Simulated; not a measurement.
**Sb_Al in Al2O3 (R-3c), charge −1**

Aim: the structure, spin and electronic states of Sb_Al in Al2O3 (R-3c) with charge −1. The model is a cell of 80 host atoms with 1 Al taken out and 1 Sb put in.

Method: plane-wave PAW DFT, PBEsol; relaxation and single points of a defect supercell at fixed charge in a uniform background.

### 1. Starting point

The cell holds 80 atoms: 31 Al, 1 Sb and 48 O. Cell: a = 10.278 Å, b = 10.278 Å, c = 10.278 Å, α = 55.3°, β = 55.3°, γ = 55.3°. It derives from Al2O3 (space group R-3c). Nearest the centre at fractional (0.426, 0.426, 0.426): Sb2 at 0.00 Å, O49 at 1.86 Å, O20 at 1.86 Å, O26 at 1.86 Å, O47 at 1.97 Å, O25 at 1.97 Å, O18 at 1.97 Å, Al1 at 2.66 Å. The cell carries charge −1.

The host's dielectric constants go in as inputs: (3.29, 3.29, 3.26) for the electrons alone, (9.66, 9.66, 11.75) with the ions, from a response run on this crystal (DFPT, PBEsol) at that run's own cell.

The cell's shortest repeat is 9.5 Å.

The run is spin-polarised, with the moment locked to 1 μB.

### 2. Relaxation, PBEsol

Each atom starts 0.05 Å or so off its site in a random direction: a symmetric start keeps its symmetry, and would miss off-centre moves and Jahn–Teller distortions. Forces are taken at one point at (¼, ¼, ¼). The cell holds 1 electron more than the neutral one, with a uniform background that keeps it neutral on the whole. The electron count is odd, so at least one spin is unpaired; this run locks the moment at 1 μB.

Contents of qm1_M1.relax/input.yaml:

```yaml
crystal:
  lattice:
    - [4.77330533, 2.75586912, 8.67524507]
    - [-4.77330533, 2.75586912, 8.67524507]
    - [0.0, -5.51173823, 8.67524507]
  atoms:
    - { symbol: Al, position: [0.3239766, 0.3239766, 0.3239766] }
    - { symbol: Sb, position: [0.4260234, 0.4260234, 0.4260234] }
    - { symbol: Al, position: [0.0739766, 0.0739766, 0.0739766] }
    - { symbol: Al, position: [0.1760234, 0.1760234, 0.1760234] }
    - { symbol: O, position: [0.22208415, 0.02791585, 0.375] }
    - { symbol: O, position: [0.47208415, 0.125, 0.27791585] }
    - { symbol: O, position: [0.02791585, 0.375, 0.22208415] }
    - { symbol: O, position: [0.375, 0.22208415, 0.02791585] }
    - { symbol: O, position: [0.125, 0.27791585, 0.47208415] }
    - { symbol: O, position: [0.27791585, 0.47208415, 0.125] }
    - { symbol: Al, position: [0.3239766, 0.3239766, 0.8239766] }
    - { symbol: Al, position: [0.4260234, 0.4260234, 0.9260234] }
    - { symbol: Al, position: [0.0739766, 0.0739766, 0.5739766] }
    - { symbol: Al, position: [0.1760234, 0.1760234, 0.6760234] }
    - { symbol: O, position: [0.22208415, 0.02791585, 0.875] }
    - { symbol: O, position: [0.47208415, 0.125, 0.77791585] }
    - { symbol: O, position: [0.02791585, 0.375, 0.72208415] }
    - { symbol: O, position: [0.375, 0.22208415, 0.52791585] }
    - { symbol: O, position: [0.125, 0.27791585, 0.97208415] }
    - { symbol: O, position: [0.27791585, 0.47208415, 0.625] }
    - { symbol: Al, position: [0.3239766, 0.8239766, 0.3239766] }
    - { symbol: Al, position: [0.4260234, 0.9260234, 0.4260234] }
    - { symbol: Al, position: [0.0739766, 0.5739766, 0.0739766] }
    - { symbol: Al, position: [0.1760234, 0.6760234, 0.1760234] }
    - { symbol: O, position: [0.22208415, 0.52791585, 0.375] }
    - { symbol: O, position: [0.47208415, 0.625, 0.27791585] }
    - { symbol: O, position: [0.02791585, 0.875, 0.22208415] }
    - { symbol: O, position: [0.375, 0.72208415, 0.02791585] }
    - { symbol: O, position: [0.125, 0.77791585, 0.47208415] }
    - { symbol: O, position: [0.27791585, 0.97208415, 0.125] }
    - { symbol: Al, position: [0.3239766, 0.8239766, 0.8239766] }
    - { symbol: Al, position: [0.4260234, 0.9260234, 0.9260234] }
    - { symbol: Al, position: [0.0739766, 0.5739766, 0.5739766] }
    - { symbol: Al, position: [0.1760234, 0.6760234, 0.6760234] }
    - { symbol: O, position: [0.22208415, 0.52791585, 0.875] }
    - { symbol: O, position: [0.47208415, 0.625, 0.77791585] }
    - { symbol: O, position: [0.02791585, 0.875, 0.72208415] }
    - { symbol: O, position: [0.375, 0.72208415, 0.52791585] }
    - { symbol: O, position: [0.125, 0.77791585, 0.97208415] }
    - { symbol: O, position: [0.27791585, 0.97208415, 0.625] }
    - { symbol: Al, position: [0.8239766, 0.3239766, 0.3239766] }
    - { symbol: Al, position: [0.9260234, 0.4260234, 0.4260234] }
    - { symbol: Al, position: [0.5739766, 0.0739766, 0.0739766] }
    - { symbol: Al, position: [0.6760234, 0.1760234, 0.1760234] }
    - { symbol: O, position: [0.72208415, 0.02791585, 0.375] }
    - { symbol: O, position: [0.97208415, 0.125, 0.27791585] }
    - { symbol: O, position: [0.52791585, 0.375, 0.22208415] }
    - { symbol: O, position: [0.875, 0.22208415, 0.02791585] }
    - { symbol: O, position: [0.625, 0.27791585, 0.47208415] }
    - { symbol: O, position: [0.77791585, 0.47208415, 0.125] }
    - { symbol: Al, position: [0.8239766, 0.3239766, 0.8239766] }
    - { symbol: Al, position: [0.9260234, 0.4260234, 0.9260234] }
    - { symbol: Al, position: [0.5739766, 0.0739766, 0.5739766] }
    - { symbol: Al, position: [0.6760234, 0.1760234, 0.6760234] }
    - { symbol: O, position: [0.72208415, 0.02791585, 0.875] }
    - { symbol: O, position: [0.97208415, 0.125, 0.77791585] }
    - { symbol: O, position: [0.52791585, 0.375, 0.72208415] }
    - { symbol: O, position: [0.875, 0.22208415, 0.52791585] }
    - { symbol: O, position: [0.625, 0.27791585, 0.97208415] }
    - { symbol: O, position: [0.77791585, 0.47208415, 0.625] }
    - { symbol: Al, position: [0.8239766, 0.8239766, 0.3239766] }
    - { symbol: Al, position: [0.9260234, 0.9260234, 0.4260234] }
    - { symbol: Al, position: [0.5739766, 0.5739766, 0.0739766] }
    - { symbol: Al, position: [0.6760234, 0.6760234, 0.1760234] }
    - { symbol: O, position: [0.72208415, 0.52791585, 0.375] }
    - { symbol: O, position: [0.97208415, 0.625, 0.27791585] }
    - { symbol: O, position: [0.52791585, 0.875, 0.22208415] }
    - { symbol: O, position: [0.875, 0.72208415, 0.02791585] }
    - { symbol: O, position: [0.625, 0.77791585, 0.47208415] }
    - { symbol: O, position: [0.77791585, 0.97208415, 0.125] }
    - { symbol: Al, position: [0.8239766, 0.8239766, 0.8239766] }
    - { symbol: Al, position: [0.9260234, 0.9260234, 0.9260234] }
    - { symbol: Al, position: [0.5739766, 0.5739766, 0.5739766] }
    - { symbol: Al, position: [0.6760234, 0.6760234, 0.6760234] }
    - { symbol: O, position: [0.72208415, 0.52791585, 0.875] }
    - { symbol: O, position: [0.97208415, 0.625, 0.77791585] }
    - { symbol: O, position: [0.52791585, 0.875, 0.72208415] }
    - { symbol: O, position: [0.875, 0.72208415, 0.52791585] }
    - { symbol: O, position: [0.625, 0.77791585, 0.97208415] }
    - { symbol: O, position: [0.77791585, 0.97208415, 0.625] }
  host:
    repeats: [2, 2, 2]
    atoms:
      - { symbol: Al, position: [0.6479532, 0.6479532, 0.6479532] }
      - { symbol: Al, position: [0.8520468, 0.8520468, 0.8520468] }
      # ... 8 more atoms of the perfect host
total_charge: -1
basis:
  ecutwfc: 420
  xc_grid: 2
hamiltonian:
  xc: pbesol
  pseudopotentials: { kind: paw, paw: { folder: soft_1 }, xc_functional: pbe }
kpoints:
  mp_grid: { grid: [1, 1, 1], shift: [0.25, 0.25, 0.25] }
magnetization:
  spin_polarized: true
  initial_magnetization: 1
  spin_locking: { lock_magnetization: hard }
scf:
  occupations: { method: fixed }
  max_iter: 60
output:
  forces: true
  charged_corrections:
    epsilon: [3.29, 3.29, 3.26]
    static_epsilon: [9.66, 9.66, 11.75]
    defect_position: [0.426023, 0.426023, 0.426023]
relax:
  f_tol: 0.02
  max_steps: 80
  random_displacement: { amplitude: 0.05, seed: 5410 }
checkpoint:
  write: "../qm1_M1.relax.run"
  compress: false
  write_wavefunctions: true
  write_every: 100000
```

On the command line:

```
dft run input.yaml --threads 4 --pin off --max-ram 7536MiB --backend cpu --events-out ev --progress --plain --runs-dir out
```

Numbers of over 12 decimals in the logs are rounded to 6 here.

Output:

```text
[... repeated set-up lines and file paths are left out, and long positions are rounded to six places ...]
Engine: dft, aarch64-unknown-linux-gnu
Pseudopotentials: kind: paw
Pseudopotential: Al, paw, valence charge 3, recommended cutoff 420 eV (normal), soft_1/Al.paw
Pseudopotential: Sb, paw, valence charge 15, recommended cutoff 420 eV (normal), soft_1/Sb.paw
Pseudopotential: O, paw, valence charge 6, recommended cutoff 420 eV (normal), soft_1/O.paw
Functional definition: PBEsol
  exchange = pbesol_x
  correlation = pbesol_c
Crystal: 80 atoms, lattice volume = 684.717 Å³
Basis set: ecut = 420 eV, 13355 PW (Γ), exchange–correlation on 144×144×144 points (8 copies of the dense FFT grid, shifted against one another)
Bands: 279, of which v1, the nominal top of the filled ones, is band 199 counted from 1 (198 counted from 0)
Symmetry: 1 space group operations
k-points: 1
Non-local potential: Al, projectors of the file, l = 0: 2, l = 1: 2, l = 2: 1
Non-local potential: Sb, projectors of the file, l = 0: 2, l = 1: 2, l = 2: 2, l = 3: 1
Non-local potential: O, projectors of the file, l = 0: 2, l = 1: 2, l = 2: 1
PAW form: soft (Blöchl's): semilocal exchange-correlation on the pseudo side does not see the compensation charge
PAW frozen core: Al, regenerated for the run's functional, and the local potential with it (the file was generated under x = pbe(κ = 0.804, μ = 0.219515), c = pbe(β = 0.066725))
PAW frozen core: Sb, regenerated for the run's functional, and the local potential with it (the file was generated under x = pbe(κ = 0.804, μ = 0.219515), c = pbe(β = 0.066725))
PAW frozen core: O, regenerated for the run's functional, and the local potential with it (the file was generated under x = pbe(κ = 0.804, μ = 0.219515), c = pbe(β = 0.066725))
PAW one-centre angular grid: Al, 110 points (default); XC on 64 Gauss nodes
PAW one-centre angular grid: Sb, 590 points (default); XC on 64 Gauss nodes
PAW one-centre angular grid: O, 110 points (default); XC on 64 Gauss nodes
Initial density: superposition of atomic densities (chi_scale 0.1, normalization cell, long waves kept (reshape's long-wave potential 0.34 eV rms))
Starting moments: Σ|m| = 1 μB on 80 of 80 sites
Initial wavefunctions: pseudopotential atomic-orbital guess
Functional: x = pbesol(κ = 0.804, μ = 0.123457), c = pbesol(β = 0.046)
SCF iter   1: F=—  HF=-49709.106932 eV  |F-HF|=—  |Δ(HF+E_count)|=         —  Δρ=5.65e-2 (↑5.60e-2 ↓5.65e-2)  dr2=8.49e1  dr2_m=4.82e-3  M=1.000 μB ∫|m|=1.006 μB  β_m=0.30  ethr=3.10e-3  ⟨swp⟩=5.0  Hψ=1810  notcnv=0  defer=154
preconditioner: auto → Resta (q_TF=auto, 2.491 Å⁻¹)  ε∞=3.3  [insulator: Δε(μ)=1.009 eV  Ē_g=18.238 eV  n_scr=174 (ndim 8)  ℏωp=27.9 eV  f_vac=0.000  ε∞_Penn≈3.3]
spin=Collinear: Resta preconditioning applied to the charge; magnetization (m = ρ↑ − ρ↓) channel mixes plain (no charge-response kernel on spin).
SCF iter   2: F=—  HF=-49691.201896 eV  |F-HF|=—  |Δ(HF+E_count)|=    1.79e1  Δρ=2.81e-2 (↑2.77e-2 ↓2.81e-2)  dr2=2.21e1  dr2_m=6.62e-3  M=1.000 μB ∫|m|=1.013 μB  β_m=0.44  ethr=3.10e-3  ⟨swp⟩=2.5  Hψ=979  notcnv=0  defer=155
SCF iter   3: F=—  HF=-49685.315193 eV  |F-HF|=—  |Δ(HF+E_count)|=    5.89e0  Δρ=1.17e-2 (↑1.15e-2 ↓1.17e-2)  dr2=1.88e0  dr2_m=1.21e-2  M=1.000 μB ∫|m|=1.036 μB  β_m=0.68  ethr=3.10e-3  ⟨swp⟩=3.5  Hψ=822  notcnv=0  defer=155
SCF iter   4: F=—  HF=-49684.955451 eV  |F-HF|=—  |Δ(HF+E_count)|=   3.60e-1  Δρ=2.88e-3 (↑2.32e-3 ↓2.88e-3)  dr2=1.88e-1  dr2_m=1.76e-3  M=1.000 μB ∫|m|=1.049 μB  β_m=0.60  ethr=4.74e-4  ⟨swp⟩=3.0  Hψ=918  notcnv=0  defer=156
SCF iter   5: F=—  HF=-49684.924284 eV  |F-HF|=—  |Δ(HF+E_count)|=   3.12e-2  Δρ=6.75e-4 (↑6.45e-4 ↓6.75e-4)  dr2=6.14e-3  dr2_m=2.97e-5  M=1.000 μB ∫|m|=1.054 μB  β_m=0.63  ethr=4.74e-5  ⟨swp⟩=3.5  Hψ=812  notcnv=0  defer=157
SCF iter   6: F=—  HF=-49684.926772 eV  |F-HF|=—  |Δ(HF+E_count)|=   2.49e-3  Δρ=2.80e-4 (↑2.67e-4 ↓2.80e-4)  dr2=1.14e-3  dr2_m=1.05e-5  M=1.000 μB ∫|m|=1.055 μB  β_m=0.75  ethr=1.55e-6  ⟨swp⟩=2.0  Hψ=959  notcnv=0  defer=157
SCF iter   7: F=—  HF=-49684.927528 eV  |F-HF|=—  |Δ(HF+E_count)|=   7.56e-4  Δρ=7.91e-5 (↑6.81e-5 ↓7.91e-5)  dr2=1.39e-4  dr2_m=8.32e-7  M=1.000 μB ∫|m|=1.055 μB  β_m=0.79  ethr=2.87e-7  ⟨swp⟩=2.0  Hψ=790  notcnv=0  defer=157
SCF iter   8: F=—  HF=-49684.927533 eV  |F-HF|=—  |Δ(HF+E_count)|=   4.83e-6  Δρ=3.49e-5 (↑3.49e-5 ↓3.46e-5)  dr2=2.77e-5  dr2_m=5.99e-8  M=1.000 μB ∫|m|=1.055 μB  β_m=0.72  ethr=3.50e-8  ⟨swp⟩=2.0  Hψ=793  notcnv=0  defer=157
SCF iter   9: F=-49684.927530 eV  HF=-49684.927531 eV  |F-HF|=3.64e-7  |Δ(HF+E_count)|=   2.30e-6  Δρ=8.86e-6 (↑8.76e-6 ↓8.86e-6)  dr2=1.98e-6  dr2_m=1.56e-9  M=1.000 μB ∫|m|=1.055 μB  ethr=2.52e-9  ⟨swp⟩=4.0  Hψ=1358  notcnv=0
SCF 1 converged in 9 iterations: F = -49684.927530 eV  dr2 = 1.98e-6
  greatest PAW one-centre occupation: 1.000 electrons in one spin orbital (limit 2), on the Sb atom at site 1 (counted from 0), in its partial waves of l = 2
relax step   1: F+E_penalty+E_count = -49684.92753027 eV  Δ(F+E_penalty+E_count) = +0.000e0 eV  max|allowed force component| = 6.042e0 eV/Å  Δτ_max = 0.0000 Å  (9 SCF iters, dr2 threshold 1.00e-5 eV, accepted)
[... the SCF cycles and remarks between the steps are left out from here to the last step ...]
relax step   2: F+E_penalty+E_count = -49690.17730906 eV  Δ(F+E_penalty+E_count) = -5.250e0 eV  max|allowed force component| = 2.899e0 eV/Å  Δτ_max = 0.1954 Å  (7 SCF iters, dr2 threshold 1.00e-4 eV, accepted)
relax step   3: F+E_penalty+E_count = -49692.16596734 eV  Δ(F+E_penalty+E_count) = -1.989e0 eV  max|allowed force component| = 1.760e0 eV/Å  Δτ_max = 0.2000 Å  (7 SCF iters, dr2 threshold 1.00e-4 eV, accepted)
relax step   4: F+E_penalty+E_count = -49692.94979463 eV  Δ(F+E_penalty+E_count) = -7.838e-1 eV  max|allowed force component| = 1.360e0 eV/Å  Δτ_max = 0.2000 Å  (6 SCF iters, dr2 threshold 1.00e-4 eV, accepted)
relax step   5: F+E_penalty+E_count = -49693.11244447 eV  Δ(F+E_penalty+E_count) = -1.626e-1 eV  max|allowed force component| = 6.902e-1 eV/Å  Δτ_max = 0.1950 Å  (6 SCF iters, dr2 threshold 1.00e-4 eV, accepted)
relax step   6: F+E_penalty+E_count = -49693.20309659 eV  Δ(F+E_penalty+E_count) = -9.065e-2 eV  max|allowed force component| = 2.179e-1 eV/Å  Δτ_max = 0.0745 Å  (5 SCF iters, dr2 threshold 1.00e-4 eV, accepted)
relax step   7: F+E_penalty+E_count = -49693.20471609 eV  Δ(F+E_penalty+E_count) = -1.620e-3 eV  max|allowed force component| = 1.833e-1 eV/Å  Δτ_max = 0.0434 Å  (6 SCF iters, dr2 threshold 4.73e-6 eV, accepted)
relax step   8: F+E_penalty+E_count = -49693.22184106 eV  Δ(F+E_penalty+E_count) = -1.712e-2 eV  max|allowed force component| = 5.513e-2 eV/Å  Δτ_max = 0.0157 Å  (5 SCF iters, dr2 threshold 3.35e-6 eV, accepted)
SCF iter   1: F=—  HF=-49693.221909 eV  |F-HF|=—  |Δ(HF+E_count)|=         —  Δρ=1.21e-4 (↑1.06e-4 ↓1.21e-4)  dr2=3.07e-4  dr2_m=1.08e-5  M=1.000 μB ∫|m|=1.063 μB  β_m=0.30  ethr=6.29e-7  ⟨swp⟩=5.0  Hψ=1100  notcnv=0  defer=157
SCF iter   2: F=—  HF=-49693.221867 eV  |F-HF|=—  |Δ(HF+E_count)|=   4.23e-5  Δρ=8.09e-5 (↑7.32e-5 ↓8.09e-5)  dr2=1.34e-4  dr2_m=5.33e-6  M=1.000 μB ∫|m|=1.063 μB  β_m=0.58  ethr=7.73e-8  ⟨swp⟩=2.0  Hψ=778  notcnv=0  defer=155
SCF iter   3: F=—  HF=-49693.221822 eV  |F-HF|=—  |Δ(HF+E_count)|=   4.47e-5  Δρ=1.68e-5 (↑1.68e-5 ↓1.39e-5)  dr2=4.22e-6  dr2_m=1.23e-7  M=1.000 μB ∫|m|=1.063 μB  β_m=0.71  ethr=3.37e-8  ⟨swp⟩=2.0  Hψ=802  notcnv=0  defer=153
SCF iter   4: F=—  HF=-49693.222305 eV  |F-HF|=—  |Δ(HF+E_count)|=   4.83e-4  Δρ=6.36e-6 (↑6.30e-6 ↓6.36e-6)  dr2=8.53e-7  dr2_m=3.05e-9  M=1.000 μB ∫|m|=1.063 μB  β_m=0.67  ethr=1.06e-9  ⟨swp⟩=2.0  Hψ=800  notcnv=0  defer=153
SCF iter   5: F=-49693.222304 eV  HF=-49693.222304 eV  |F-HF|=1.46e-8  |Δ(HF+E_count)|=   1.76e-7  Δρ=1.37e-6 (↑1.26e-6 ↓1.37e-6)  dr2=4.49e-8  dr2_m=3.25e-10  M=1.000 μB ∫|m|=1.063 μB  ethr=2.52e-11  ⟨swp⟩=2.0  Hψ=1751  notcnv=0
SCF 9 converged in 5 iterations: F = -49693.222304 eV  dr2 = 4.49e-8
relax step   9: F+E_penalty+E_count = -49693.22230447 eV  Δ(F+E_penalty+E_count) = -4.634e-4 eV  max|allowed force component| = 7.729e-3 eV/Å  Δτ_max = 0.0053 Å  (5 SCF iters, accepted)
NSCF: frozen V_eff on 1 k-points
the band table was solved once a step of the walk had ended and its energy, with any forces and stress, was formed, with the checks that follow a solve (2857 applications of the Hamiltonian). They found nothing against the state; [...]
SCF converged after 5 iterations
Magnetization: 1.0000 μB (199.0000 up, 198.0000 down)
Absolute magnetization: 1.0656 μB (∫|ρ↑−ρ↓|, with the PAW one-centre terms)
Spin contamination: 0.0016 ħ² per cell (⟨S²⟩ above its minimum at these occupations)
Per-site moments (μB) at R_I (Å): [(-0.000607196, 0.785414), (0.134684, 0.859078), (0.000121008, 0.766141), [... 77 left out ...]
Free energy (F): -49693.222304 eV
Harris-Foulkes:  -49693.222304 eV  (|F-HF|=1.46e-8)
Internal energy: -49693.222304 eV  (E = F + TS)
E sigma→0 (E₀):  -49693.222304 eV
Fermi energy:    12.838395 (↑ 12.838395, ↓ 10.338817) eV
--- Per-component energies (eV) ---
  E_band       = 422.693436
  E_kinetic    = 9274.929658
  E_local      = -17148.407034  (includes V_loc(G=0)·N_el)
  E_nonlocal   = 3217.722380
  E_hartree    = 6578.449750
  E_xc         = -4759.851291
  E_vxc        = -5500.114808  (∫ρ·V_xc dr)
  E_paw        = -26191.231699  (= ΣΔE_a)
  E_vpaw       = -2578.374822  (= ΣTr[D̂ρ^β])
  E_aug_tail   = 0.038232  (compensation charges beyond the density's cutoff)
  E_ewald      = -20667.491287
  E_core_change = 2.618986  (= ΣΔE_core)
  E_smearing   = -0.000000  (= −TS)
  E_closure    = 0.000000  (closes the sum)
  E_deformation_potential = -18.856946  (in the stress; not in F)
  Σ components = -49693.222304   (vs F -49693.222304, Δ=0.00e0)
--- Forces (eV/Å), atoms counted from 1 ---
  atom   1  Al     0.00032930     0.00030065    -0.00772893
  atom   2  Sb     0.00260230     0.00525429     0.00156976
  [... 15 atoms left out ...]
  atom  18  O      0.00379964     0.00083138     0.00288321
  [... 1 atom left out ...]
  atom  20  O     -0.00148751    -0.00282658    -0.00225521
  [... 4 atoms left out ...]
  atom  25  O     -0.00064341    -0.00271848     0.00447135
  atom  26  O     -0.00409276    -0.00177818    -0.00261468
  [... 20 atoms left out ...]
  atom  47  O     -0.00136325     0.00090876     0.00131706
  [... 1 atom left out ...]
  atom  49  O      0.00073943    -0.00108943    -0.00332650
  [... 3 atoms left out ...]
  atom  53  Al    -0.00161830     0.00130741    -0.00289882
  [... 9 atoms left out ...]
  atom  63  Al    -0.00016991    -0.00218924    -0.00257293
  [... 17 atoms left out ...]
  max |Σ_I F_I| component: 3.19e-5 eV/Å
--- Charged-cell corrections in eV (Makov–Payne, q = -1.000 e, ε = [9.660, 9.660, 11.750]) ---
  F (periodic)     = -49693.222304  (uncorrected; the corrections below are reported, never added to it)
  E_corr1          = +0.228800  (monopole, q²α_M/2ε̄L, of the cell on which ε is isotropic)
  F Makov-Payne    = -49692.993505  (F + E_corr1; no measured alignment; for a localised charge, not one spread in a band: unchecked)
  no potential alignment in this run, which stands beside a crystal: run the host's input off dft write-host-input, and read the two finished runs by dft place-levels (neither reads a slab, a wire or a sheet, whose cell leaves a vacuum)
--- Band table (eV) ---
  k-point 0 ↑: bands = ["-17.9074", "-17.9074", "-17.6395", "-17.6395", [... 271 left out ...] "20.8555", "20.8934", "20.9596", "21.0340"]
  k-point 0 ↓: bands = ["-17.8767", "-17.8766", "-17.5159", "-17.5159", [... 271 left out ...] "20.8837", "20.9059", "20.9758", "21.0499"]
--- Relaxed structure (9 steps of the walk, 9 accepted, 0 SCFs on fresh bases) ---
  F+E_penalty+E_count = -49693.22230447 eV   max|allowed force component| = 7.729e-3 eV/Å
  atoms:
    - { symbol: Al, position: [0.330534, 0.329612, 0.329532] }
    - { symbol: Sb, position: [0.449531, 0.448619, 0.448587] }
    [... 15 atoms left out ...]
    - { symbol: O, position: [0.378144, 0.200238, 0.532497] }
    [... 1 atom left out ...]
    - { symbol: O, position: [0.236545, 0.470012, 0.668385] }
    [... 4 atoms left out ...]
    - { symbol: O, position: [0.201144, 0.532572, 0.377140] }
    - { symbol: O, position: [0.470989, 0.668425, 0.235534] }
    [... 20 atoms left out ...]
    - { symbol: O, position: [0.533504, 0.377228, 0.200164] }
    [... 1 atom left out ...]
    - { symbol: O, position: [0.669392, 0.235629, 0.469918] }
    [... 3 atoms left out ...]
    - { symbol: Al, position: [0.576061, 0.067883, 0.571643] }
    [... 9 atoms left out ...]
    - { symbol: Al, position: [0.572666, 0.575127, 0.067801] }
    [... 17 atoms left out ...]
```

Wall time 2.3 min (4 threads of Arm Neoverse V2, shared host); peak memory 2.3 GiB.

The steps of the relaxation:

| step | energy less that of the first step (eV) | largest force component (eV/Å) |
| --- | --- | --- |
| 1 | 0.0000 | 6.0420 |
| 2 | -5.2498 | 2.8985 |
| 3 | -7.2384 | 1.7600 |
| 4 | -8.0223 | 1.3603 |
| 5 | -8.1849 | 0.6902 |
| 6 | -8.2756 | 0.2179 |
| 7 | -8.2772 | 0.1833 |
| 8 | -8.2943 | 0.0551 |
| 9 | -8.2948 | 0.0077 |

The atoms that moved most (Å, from the sites as typed, ahead of the random displacement, the mean shift of all atoms taken out):

```
atom      dx      dy      dz  length
 Sb2   0.000   0.000   0.597   0.597
 O20  -0.192  -0.362   0.000   0.410
 O49   0.409   0.015   0.000   0.410
 O26  -0.217   0.347   0.000   0.409
 O25  -0.127  -0.060  -0.122   0.186
 O18   0.115  -0.080  -0.122   0.185
 O47   0.012   0.139  -0.122   0.185
 Al1   0.000   0.000   0.155   0.155
```

The largest force component ends at 0.0077 eV/Å, within the tolerance of 0.02 eV/Å. The energy fell by 8.29 eV, counted from the randomly displaced start.

Neighbours of Sb2 at the end:

```csv
atom,distance (Å)
O20,2.083
O49,2.083
O26,2.083
O18,2.590
O47,2.590
O25,2.590
O57,2.938
O38,2.938
O65,2.938
```

[end of part 1 of 2]

[Logs are printed without paths, hosts, clocks, repeated set-up lines and the standing remarks that a program may print on its own settings, such as how far it seeks lower states.]

[Hosts, paths, dates, database ids (printed as entryN), source tags and the programs' standing remarks are cut or masked in the printed files.]

[A defect's name tells the site on which it was built; relaxed atoms can leave that site.]

[For some hosts the program warned that the k-mesh of the response run may be too coarse for force constants and the static dielectric constant; such warnings are not shown here.]
